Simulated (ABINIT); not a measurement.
# WO3 (Pm-3m): bands and cutoff in G0W0 with ABINIT, part 2 of 2

Wanted: a converged G0W0 gap of WO3 (Pm-3m), or an estimate of the limit.

ABINIT 10.8.3; LDA and many-body steps on it, plane waves. Known limits of the many-body steps: not at the basis limit; no spin-orbit coupling; coarse k mesh.

So far. Step 3 (Screening, 4×4×4 mesh, 141 bands, screening to 125.2 eV): Local fields lower ε∞ by 4 %. On a Γ-centred mesh this coarse the value itself is usually too large, while a short band sum pulls it down. Step 4 (141 bands, 125.2 eV): The gap on the mesh goes from 0.54 eV to 1.43 eV, a correction of +0.89 eV.

**6. 214 bands, 170.3 eV**

This step: G0W0 on LDA, plane waves, norm-conserving pseudopotentials.

run.abi

```
acell 3*1.0 Angstrom
rprim 
  3.806204750000 0.000000000000 0.000000000000
  0.000000000000 3.806204750000 0.000000000000
  0.000000000000 0.000000000000 3.806204750000
ntypat 2
znucl 74 8
natom 4
typat 1 2 2 2
xred 
  0.000000000000 0.000000000000 0.000000000000
  0.000000000000 0.000000000000 0.500000000000
  0.000000000000 0.500000000000 0.000000000000
  0.500000000000 0.000000000000 0.000000000000
pp_dirpath "pseudos"
pseudos "W.upf, O.upf"
ecut 36
ngkpt 4 4 4
nshiftk 1
shiftk 0 0 0
kptopt 1
chksymbreak 0
istwfk *1
occopt 1
irdwfk 1
optdriver 4
nband 214
gwcalctyp 0
ecutsigx 36
symsigma 1
nkptgw 4
kptgw 
  0.5000000000 0.5000000000 0.5000000000
  0.0000000000 0.0000000000 0.0000000000
  0.5000000000 0.0000000000 0.0000000000
  0.5000000000 0.5000000000 0.0000000000
bdgw 
  14 19
  14 19
  15 19
  14 18
ecuteps 6.26
irdscr 1
ppmodel 1
indata_prefix "in"
outdata_prefix "out"
tmpdata_prefix "tmp"
```

On the command line:

```
$ OMP_NUM_THREADS=1 mpirun -n 4 abinit run.abi > log
```

Output:

```text
.Version 10.8.3 of ABINIT. v10.8.2 released Aug 2026.

 Symmetries : space group Pm -3 m (#221); Bravais cP (primitive cubic)
[... echo of the input left out ...]
== DATASET  1 ==================================================================
-   mpi_nproc: 4, omp_nthreads: 1 (-1 if OMP is not activated)

--- !DatasetInfo
iteration_state: {dtset: 1, }
dimensions: {natom: 4, nkpt: 10, mband: 214, nsppol: 1, nspinor: 1, nspden: 1, mpw: 3887, }
cutoff_energies: {ecut:  36.0, pawecutdg:  -1.0, }
electrons: {nelect:   3.20000000E+01, charge:   0.00000000E+00, occopt:   1.00000000E+00, tsmear:   1.00000000E-02, }

 SIGMA: Calculation of the GW corrections

 Based on a program developped by R.W. Godby, V. Olevano, G. Onida, and L. Reining.
 Incorporated in ABINIT by V. Olevano, G.-M. Rignanese, and M. Torrent.
.Using double precision arithmetic ; gwpc =  8

[... cell and pseudopotentials left out ...]
--------------------------------------------------------------------------------

 ==== K-mesh for the wavefunctions ====
 Number of points in the irreducible wedge :    10
[... list of points left out ...]
 Together with 48 symmetry operations and time-reversal symmetry
 yields    64 points in the full Brillouin Zone.

 ==== Q-mesh for screening function ====
 Number of points in the irreducible wedge :    10
[... list of points left out ...]
 Together with 48 symmetry operations and time-reversal symmetry
 yields    64 points in the full Brillouin Zone.

 vcoul_init : cutoff-mode = AUXILIARY_FUNCTION
 q-points for optical limit:   1
     1)      0.000010    0.000020    0.000030
 setmesh: FFT mesh size selected  =    40x   40x   40
          total number of points  =        64000

 Number of electrons calculated from density =   32.0000; Expected =   32.0000
[...]
matrix elements of self-energy operator (all in [eV])

 Perturbative Calculation

--- !SelfEnergy_ee
iteration_state: {dtset: 1, }
kpoint     : [   0.500,    0.500,    0.500, ]
spin       : 1
KS_gap     :    5.462
QP_gap     :    6.519
Delta_QP_KS:    1.058
data: !SigmaeeData |
     Band     E0 <VxcDFT>   SigX SigC(E0)      Z dSigC/dE  Sig(E)    E-E0       E
       14   3.469 -20.303 -25.341   4.889   0.743  -0.346 -20.413  -0.111   3.358
       15   3.469 -20.303 -25.341   4.889   0.743  -0.346 -20.413  -0.111   3.358
       16   3.469 -20.303 -25.341   4.889   0.743  -0.346 -20.413  -0.111   3.358
[...]
--- !SelfEnergy_ee
iteration_state: {dtset: 1, }
kpoint     : [   0.000,    0.000,    0.000, ]
spin       : 1
KS_gap     :    1.602
QP_gap     :    2.540
Delta_QP_KS:    0.938
data: !SigmaeeData |
     Band     E0 <VxcDFT>   SigX SigC(E0)      Z dSigC/dE  Sig(E)    E-E0       E
[...]
--- !SelfEnergy_ee
iteration_state: {dtset: 1, }
kpoint     : [   0.500,    0.000,    0.000, ]
spin       : 1
KS_gap     :    1.677
QP_gap     :    2.617
Delta_QP_KS:    0.940
data: !SigmaeeData |
     Band     E0 <VxcDFT>   SigX SigC(E0)      Z dSigC/dE  Sig(E)    E-E0       E
[...]
--- !SelfEnergy_ee
iteration_state: {dtset: 1, }
kpoint     : [   0.500,    0.500,    0.000, ]
spin       : 1
KS_gap     :    4.095
QP_gap     :    5.107
Delta_QP_KS:    1.012
data: !SigmaeeData |
     Band     E0 <VxcDFT>   SigX SigC(E0)      Z dSigC/dE  Sig(E)    E-E0       E
[...]
17   7.552 -19.398 -13.708  -4.512   0.763  -0.310 -18.498   0.900   8.452
       18   7.552 -19.398 -13.708  -4.512   0.763  -0.310 -18.498   0.900   8.452

== END DATASET(S) ==============================================================
================================================================================

 -outvars: echo values of variables after computation  --------
           etotal      0.0000000000E+00
            nband         214
             nkpt          10
          spgroup         221
 [... the other variables as echoed above ...]

 Calculation completed.
```

Elapsed: 57 s, on 4 MPI ranks of Arm Neoverse V1, shared host; peak memory 1.3 GiB; 3.8 min of CPU time.

Numbers from this step:

| Quantity | Value |
| --- | --- |
| G0W0 gap on the mesh | 1.392 eV |
| starting gap on the mesh | 0.5376 eV |
| k of the valence top | 0.5, 0.5, 0.5 |
| k of the conduction bottom | 0, 0, 0 |
| Z at the valence top | 0.743 |
| Z at the conduction bottom | 0.802 |
| least direct G0W0 gap on the computed points | 2.54 eV |

Against G0W0 in ABINIT (4×4×4 mesh, 141 bands, screening to 125.2 eV, Godby-Needs plasmon pole), the gap moves by −0.035 eV.

**7. Screening, 4×4×4 mesh, 318 bands, screening to 225.3 eV**

This step: RPA screening on LDA, plane waves, norm-conserving pseudopotentials.

run.abi: that of step 6 with these lines changed.

```diff
@@ -25,21 +25,8 @@
 irdwfk 1
-optdriver 4
-nband 214
-gwcalctyp 0
-ecutsigx 36
-symsigma 1
-nkptgw 4
-kptgw 
-  0.5000000000 0.5000000000 0.5000000000
-  0.0000000000 0.0000000000 0.0000000000
-  0.5000000000 0.0000000000 0.0000000000
-  0.5000000000 0.5000000000 0.0000000000
-bdgw 
-  14 19
-  14 19
-  15 19
-  14 18
-ecuteps 6.26
-irdscr 1
-ppmodel 1
+optdriver 3
+nband 318
+ecuteps 8.28
+inclvkb 2
+awtr 1
+symchi 1
 indata_prefix "in"
```

Output:

```text
.Version 10.8.3 of ABINIT. v10.8.2 released Aug 2026.

 Symmetries : space group Pm -3 m (#221); Bravais cP (primitive cubic)
[... echo of the input left out ...]
== DATASET  1 ==================================================================
-   mpi_nproc: 4, omp_nthreads: 1 (-1 if OMP is not activated)

--- !DatasetInfo
iteration_state: {dtset: 1, }
dimensions: {natom: 4, nkpt: 10, mband: 318, nsppol: 1, nspinor: 1, nspden: 1, mpw: 3887, }
cutoff_energies: {ecut:  36.0, pawecutdg:  -1.0, }
[...]
--------------------------------------------------------------------------------
[... chi0 elements left out ...]
 For q-point:  0.000010 0.000020 0.000030
  dielectric constant =  16.5247
  dielectric constant without local fields =  17.2740

  Average fulfillment of the sum rule on Im[epsilon] for q-point    1 :     90.81  [%]
[... wings left out ...]
  q-point number  2        q = ( 0.250000, 0.000000, 0.000000) [r.l.u.]
--------------------------------------------------------------------------------
[... chi0 elements left out ...]
  Average fulfillment of the sum rule on Im[epsilon] for q-point    2 :     96.31  [%]

 [... 8 further q-points ...]
```

The job ended after 6 min (4 MPI ranks; peak memory 2.2 GiB).

Numbers from this step:

```
ε∞ with local fields, on this mesh, along the program's q direction : 16.52
the same without local fields                                       : 17.27
plasma frequency                                                    : 28.29 eV
plane waves in the screening matrix                                 : 437
```

**8. 318 bands, 225.3 eV**

This step: G0W0 on LDA, plane waves, norm-conserving pseudopotentials.

run.abi: that of step 7 with these lines changed.

```diff
@@ -25,8 +25,21 @@
 irdwfk 1
-optdriver 3
+optdriver 4
 nband 318
+gwcalctyp 0
+ecutsigx 36
+symsigma 1
+nkptgw 4
+kptgw 
+  0.5000000000 0.5000000000 0.5000000000
+  0.0000000000 0.0000000000 0.0000000000
+  0.5000000000 0.0000000000 0.0000000000
+  0.5000000000 0.5000000000 0.0000000000
+bdgw 
+  14 19
+  14 19
+  15 19
+  14 18
 ecuteps 8.28
-inclvkb 2
-awtr 1
-symchi 1
+irdscr 1
+ppmodel 1
 indata_prefix "in"
```

Output:

```text
.Version 10.8.3 of ABINIT. v10.8.2 released Aug 2026.

 Symmetries : space group Pm -3 m (#221); Bravais cP (primitive cubic)
[... echo of the input left out ...]
== DATASET  1 ==================================================================
-   mpi_nproc: 4, omp_nthreads: 1 (-1 if OMP is not activated)

--- !DatasetInfo
iteration_state: {dtset: 1, }
dimensions: {natom: 4, nkpt: 10, mband: 318, nsppol: 1, nspinor: 1, nspden: 1, mpw: 3887, }
cutoff_energies: {ecut:  36.0, pawecutdg:  -1.0, }
[...]
Band     E0 <VxcDFT>   SigX SigC(E0)      Z dSigC/dE  Sig(E)    E-E0       E
[...]
17   7.552 -19.398 -13.708  -4.684   0.765  -0.308 -18.629   0.770   8.322
       18   7.552 -19.398 -13.708  -4.684   0.765  -0.308 -18.629   0.770   8.322

== END DATASET(S) ==============================================================
================================================================================

 -outvars: echo values of variables after computation  --------
           etotal      0.0000000000E+00
            nband         318
             nkpt          10
          spgroup         221
 [... the other variables as echoed above ...]

 Calculation completed.
```

Wall time 3.7 min (4 MPI ranks); peak memory 2.4 GiB; 15 min of CPU time.

Numbers from this step:

- G0W0 gap on the mesh: 1.392 eV
- starting gap on the mesh: 0.5376 eV
- k of the valence top: 0.5, 0.5, 0.5
- k of the conduction bottom: 0, 0, 0
- least direct G0W0 gap on the computed points: 2.544 eV

Against G0W0 in ABINIT (4×4×4 mesh, 214 bands, screening to 170.3 eV, Godby-Needs plasmon pole), the gap moves by +0.000 eV.

**9. Screening, 4×4×4 mesh, 481 bands, screening to 300.4 eV**

This step: RPA screening on LDA, plane waves, norm-conserving pseudopotentials.

run.abi: that of step 8 with these lines changed.

```diff
@@ -25,21 +25,8 @@
 irdwfk 1
-optdriver 4
-nband 318
-gwcalctyp 0
-ecutsigx 36
-symsigma 1
-nkptgw 4
-kptgw 
-  0.5000000000 0.5000000000 0.5000000000
-  0.0000000000 0.0000000000 0.0000000000
-  0.5000000000 0.0000000000 0.0000000000
-  0.5000000000 0.5000000000 0.0000000000
-bdgw 
-  14 19
-  14 19
-  15 19
-  14 18
-ecuteps 8.28
-irdscr 1
-ppmodel 1
+optdriver 3
+nband 481
+ecuteps 11.04
+inclvkb 2
+awtr 1
+symchi 1
 indata_prefix "in"
```

Output:

```text
.Version 10.8.3 of ABINIT. v10.8.2 released Aug 2026.

 Symmetries : space group Pm -3 m (#221); Bravais cP (primitive cubic)
[... echo of the input left out ...]
== DATASET  1 ==================================================================
-   mpi_nproc: 4, omp_nthreads: 1 (-1 if OMP is not activated)

--- !DatasetInfo
iteration_state: {dtset: 1, }
dimensions: {natom: 4, nkpt: 10, mband: 481, nsppol: 1, nspinor: 1, nspden: 1, mpw: 3887, }
cutoff_energies: {ecut:  36.0, pawecutdg:  -1.0, }
[...]
--------------------------------------------------------------------------------
[... chi0 elements left out ...]
 For q-point:  0.000010 0.000020 0.000030
  dielectric constant =  16.5201
  dielectric constant without local fields =  17.2744

  Average fulfillment of the sum rule on Im[epsilon] for q-point    1 :     95.44  [%]
[... wings left out ...]
  q-point number  2        q = ( 0.250000, 0.000000, 0.000000) [r.l.u.]
--------------------------------------------------------------------------------
[... chi0 elements left out ...]
  Average fulfillment of the sum rule on Im[epsilon] for q-point    2 :     99.11  [%]

 [... 8 further q-points ...]
```

Run time: 15 min. Hardware: 4 MPI ranks; peak memory 3.1 GiB; 61 min of CPU time.

Numbers from this step:

```yaml
eps_infinity_with_local_fields_on_this_mesh_along_the_program_s_q_direction: 16.52
the_same_without_local_fields: 17.27
plasma_frequency: 28.29 eV
plane_waves_in_the_screening_matrix: 619
```

**10. 481 bands, 300.4 eV**

This step: G0W0 on LDA, plane waves, norm-conserving pseudopotentials.

run.abi: that of step 9 with these lines changed.

```diff
@@ -25,8 +25,21 @@
 irdwfk 1
-optdriver 3
+optdriver 4
 nband 481
+gwcalctyp 0
+ecutsigx 36
+symsigma 1
+nkptgw 4
+kptgw 
+  0.5000000000 0.5000000000 0.5000000000
+  0.0000000000 0.0000000000 0.0000000000
+  0.5000000000 0.0000000000 0.0000000000
+  0.5000000000 0.5000000000 0.0000000000
+bdgw 
+  14 19
+  14 19
+  15 19
+  14 18
 ecuteps 11.04
-inclvkb 2
-awtr 1
-symchi 1
+irdscr 1
+ppmodel 1
 indata_prefix "in"
```

Output:

```text
.Version 10.8.3 of ABINIT. v10.8.2 released Aug 2026.

 Symmetries : space group Pm -3 m (#221); Bravais cP (primitive cubic)
[... echo of the input left out ...]
== DATASET  1 ==================================================================
-   mpi_nproc: 4, omp_nthreads: 1 (-1 if OMP is not activated)

--- !DatasetInfo
iteration_state: {dtset: 1, }
dimensions: {natom: 4, nkpt: 10, mband: 481, nsppol: 1, nspinor: 1, nspden: 1, mpw: 3887, }
cutoff_energies: {ecut:  36.0, pawecutdg:  -1.0, }
[...]
Band     E0 <VxcDFT>   SigX SigC(E0)      Z dSigC/dE  Sig(E)    E-E0       E
[...]
17   7.552 -19.398 -13.708  -4.814   0.763  -0.311 -18.729   0.669   8.221
       18   7.552 -19.398 -13.708  -4.814   0.763  -0.311 -18.729   0.669   8.221

== END DATASET(S) ==============================================================
================================================================================

 -outvars: echo values of variables after computation  --------
           etotal      0.0000000000E+00
            nband         481
             nkpt          10
          spgroup         221
 [... the other variables as echoed above ...]

 Calculation completed.
```

Wall time 11 min (4 MPI ranks); peak memory 3.6 GiB; 43 min of CPU time.

Numbers from this step:

- G0W0 gap on the mesh: 1.408 eV
- starting gap on the mesh: 0.5376 eV
- k of the valence top: 0.5, 0.5, 0.5
- k of the conduction bottom: 0, 0, 0
- least direct G0W0 gap on the computed points: 2.561 eV

Against G0W0 in ABINIT (4×4×4 mesh, 318 bands, screening to 225.3 eV, Godby-Needs plasmon pole), the gap moves by +0.016 eV.

**11. Screening, 4×4×4 mesh, 706 bands, screening to 390.5 eV**

This step: RPA screening on LDA, plane waves, norm-conserving pseudopotentials.

run.abi: that of step 10 with these lines changed.

```diff
@@ -25,21 +25,8 @@
 irdwfk 1
-optdriver 4
-nband 481
-gwcalctyp 0
-ecutsigx 36
-symsigma 1
-nkptgw 4
-kptgw 
-  0.5000000000 0.5000000000 0.5000000000
-  0.0000000000 0.0000000000 0.0000000000
-  0.5000000000 0.0000000000 0.0000000000
-  0.5000000000 0.5000000000 0.0000000000
-bdgw 
-  14 19
-  14 19
-  15 19
-  14 18
-ecuteps 11.04
-irdscr 1
-ppmodel 1
+optdriver 3
+nband 706
+ecuteps 14.35
+inclvkb 2
+awtr 1
+symchi 1
 indata_prefix "in"
```

Output:

```text
.Version 10.8.3 of ABINIT. v10.8.2 released Aug 2026.

 Symmetries : space group Pm -3 m (#221); Bravais cP (primitive cubic)
[... echo of the input left out ...]
== DATASET  1 ==================================================================
-   mpi_nproc: 4, omp_nthreads: 1 (-1 if OMP is not activated)

--- !DatasetInfo
iteration_state: {dtset: 1, }
dimensions: {natom: 4, nkpt: 10, mband: 706, nsppol: 1, nspinor: 1, nspden: 1, mpw: 3887, }
cutoff_energies: {ecut:  36.0, pawecutdg:  -1.0, }
[...]
--------------------------------------------------------------------------------
[... chi0 elements left out ...]
 For q-point:  0.000010 0.000020 0.000030
  dielectric constant =  16.5171
  dielectric constant without local fields =  17.2745

  Average fulfillment of the sum rule on Im[epsilon] for q-point    1 :     98.33  [%]
[... wings left out ...]
  q-point number  2        q = ( 0.250000, 0.000000, 0.000000) [r.l.u.]
--------------------------------------------------------------------------------
[... chi0 elements left out ...]
  Average fulfillment of the sum rule on Im[epsilon] for q-point    2 :    100.88  [%]

 [... 8 further q-points ...]
```

Wall time 39 min (4 MPI ranks); peak memory 5.1 GiB; 2.6 h of CPU time.

Numbers from this step:

* ε∞ with local fields, on this mesh, along the program's q direction: 16.52
* the same without local fields: 17.27
* plasma frequency: 28.29 eV
* plane waves in the screening matrix: 949

**12. 706 bands, 390.5 eV**

This step: G0W0 on LDA, plane waves, norm-conserving pseudopotentials.

run.abi: that of step 11 with these lines changed.

```diff
@@ -25,8 +25,21 @@
 irdwfk 1
-optdriver 3
+optdriver 4
 nband 706
+gwcalctyp 0
+ecutsigx 36
+symsigma 1
+nkptgw 4
+kptgw 
+  0.5000000000 0.5000000000 0.5000000000
+  0.0000000000 0.0000000000 0.0000000000
+  0.5000000000 0.0000000000 0.0000000000
+  0.5000000000 0.5000000000 0.0000000000
+bdgw 
+  14 19
+  14 19
+  15 19
+  14 18
 ecuteps 14.35
-inclvkb 2
-awtr 1
-symchi 1
+irdscr 1
+ppmodel 1
 indata_prefix "in"
```

Output:

```text
.Version 10.8.3 of ABINIT. v10.8.2 released Aug 2026.

 Symmetries : space group Pm -3 m (#221); Bravais cP (primitive cubic)
[... echo of the input left out ...]
== DATASET  1 ==================================================================
-   mpi_nproc: 4, omp_nthreads: 1 (-1 if OMP is not activated)

--- !DatasetInfo
iteration_state: {dtset: 1, }
dimensions: {natom: 4, nkpt: 10, mband: 706, nsppol: 1, nspinor: 1, nspden: 1, mpw: 3887, }
cutoff_energies: {ecut:  36.0, pawecutdg:  -1.0, }
[...]
Band     E0 <VxcDFT>   SigX SigC(E0)      Z dSigC/dE  Sig(E)    E-E0       E
[...]
17   7.552 -19.398 -13.708  -4.907   0.763  -0.311 -18.801   0.597   8.149
       18   7.552 -19.398 -13.708  -4.907   0.763  -0.311 -18.801   0.597   8.149

== END DATASET(S) ==============================================================
================================================================================

 -outvars: echo values of variables after computation  --------
           etotal      0.0000000000E+00
            nband         706
             nkpt          10
          spgroup         221
 [... the other variables as echoed above ...]

 Calculation completed.
```

It took 36 min on 4 MPI ranks; peak memory 6.6 GiB.

This step gave:

- G0W0 gap on the mesh: 1.422 eV
- starting gap on the mesh: 0.5376 eV
- k of the valence top: 0.5, 0.5, 0.5
- k of the conduction bottom: 0, 0, 0
- least direct G0W0 gap on the computed points: 2.579 eV

Against G0W0 in ABINIT (4×4×4 mesh, 481 bands, screening to 300.4 eV, Godby-Needs plasmon pole), the gap moves by +0.014 eV.

**13. Side by side**

Times are wall times on 4 MPI ranks of Arm Neoverse V1, shared host, good to a factor of about two. A run's time includes the screening step that it read.

```csv
run,mesh,bands,screening cutoff (eV),DFT gap (eV),gap on the mesh (eV),direct (eV),ε∞ used,time
"141 bands, 125.2 eV",4×4×4,141,125.2,0.538,1.427,2.570,16.55,91 s
"214 bands, 170.3 eV",4×4×4,214,170.3,0.538,1.392,2.540,16.54,3.1 min
"318 bands, 225.3 eV",4×4×4,318,225.3,0.538,1.392,2.544,16.52,9.6 min
"481 bands, 300.4 eV",4×4×4,481,300.4,0.538,1.408,2.561,16.52,26 min
"706 bands, 390.5 eV",4×4×4,706,390.5,0.538,1.422,2.579,16.52,75 min
```

**14. Outcome**

```
141 bands, 125.2 eV : 1.427 eV
214 bands, 170.3 eV : 1.392 eV
318 bands, 225.3 eV : 1.392 eV
481 bands, 300.4 eV : 1.408 eV
706 bands, 390.5 eV : 1.422 eV
known limits        : not at the basis limit; no spin-orbit coupling; coarse k mesh
```

**Reading.** From the first rung to the last the gap moves by −0.01 eV for 50 times the time. The 4×4×4 mesh is coarse for this cell, which bears on the long-range parts of exchange and screening. The many-body steps are scalar-relativistic: spin-orbit coupling is not in them.

[Paths, hosts, dates, memory and timing lines, banners, echoed tables and standing remarks are left out of the program output.]

[Logs are printed without paths, hosts, clocks, repeated set-up lines and the standing remarks that a program may print on its own settings, such as how far it seeks lower states.]

[Runs of the session that timed out or met a known fault of the program may be left out.]

[Hosts, paths, dates, database ids (printed as entryN), source tags and the programs' standing remarks are cut or masked in the printed files.]

[G0W0 gaps are taken among the corrected bands and points alone; a level outside them can change the order at an edge.]

[Where the unnamed code stands beside ABINIT at settings called matched, ABINIT's density can come from a denser mesh and the files from another edition; pairs whose starting gaps differed by over 0.03 eV were left out, so agreement reads better than it is.]
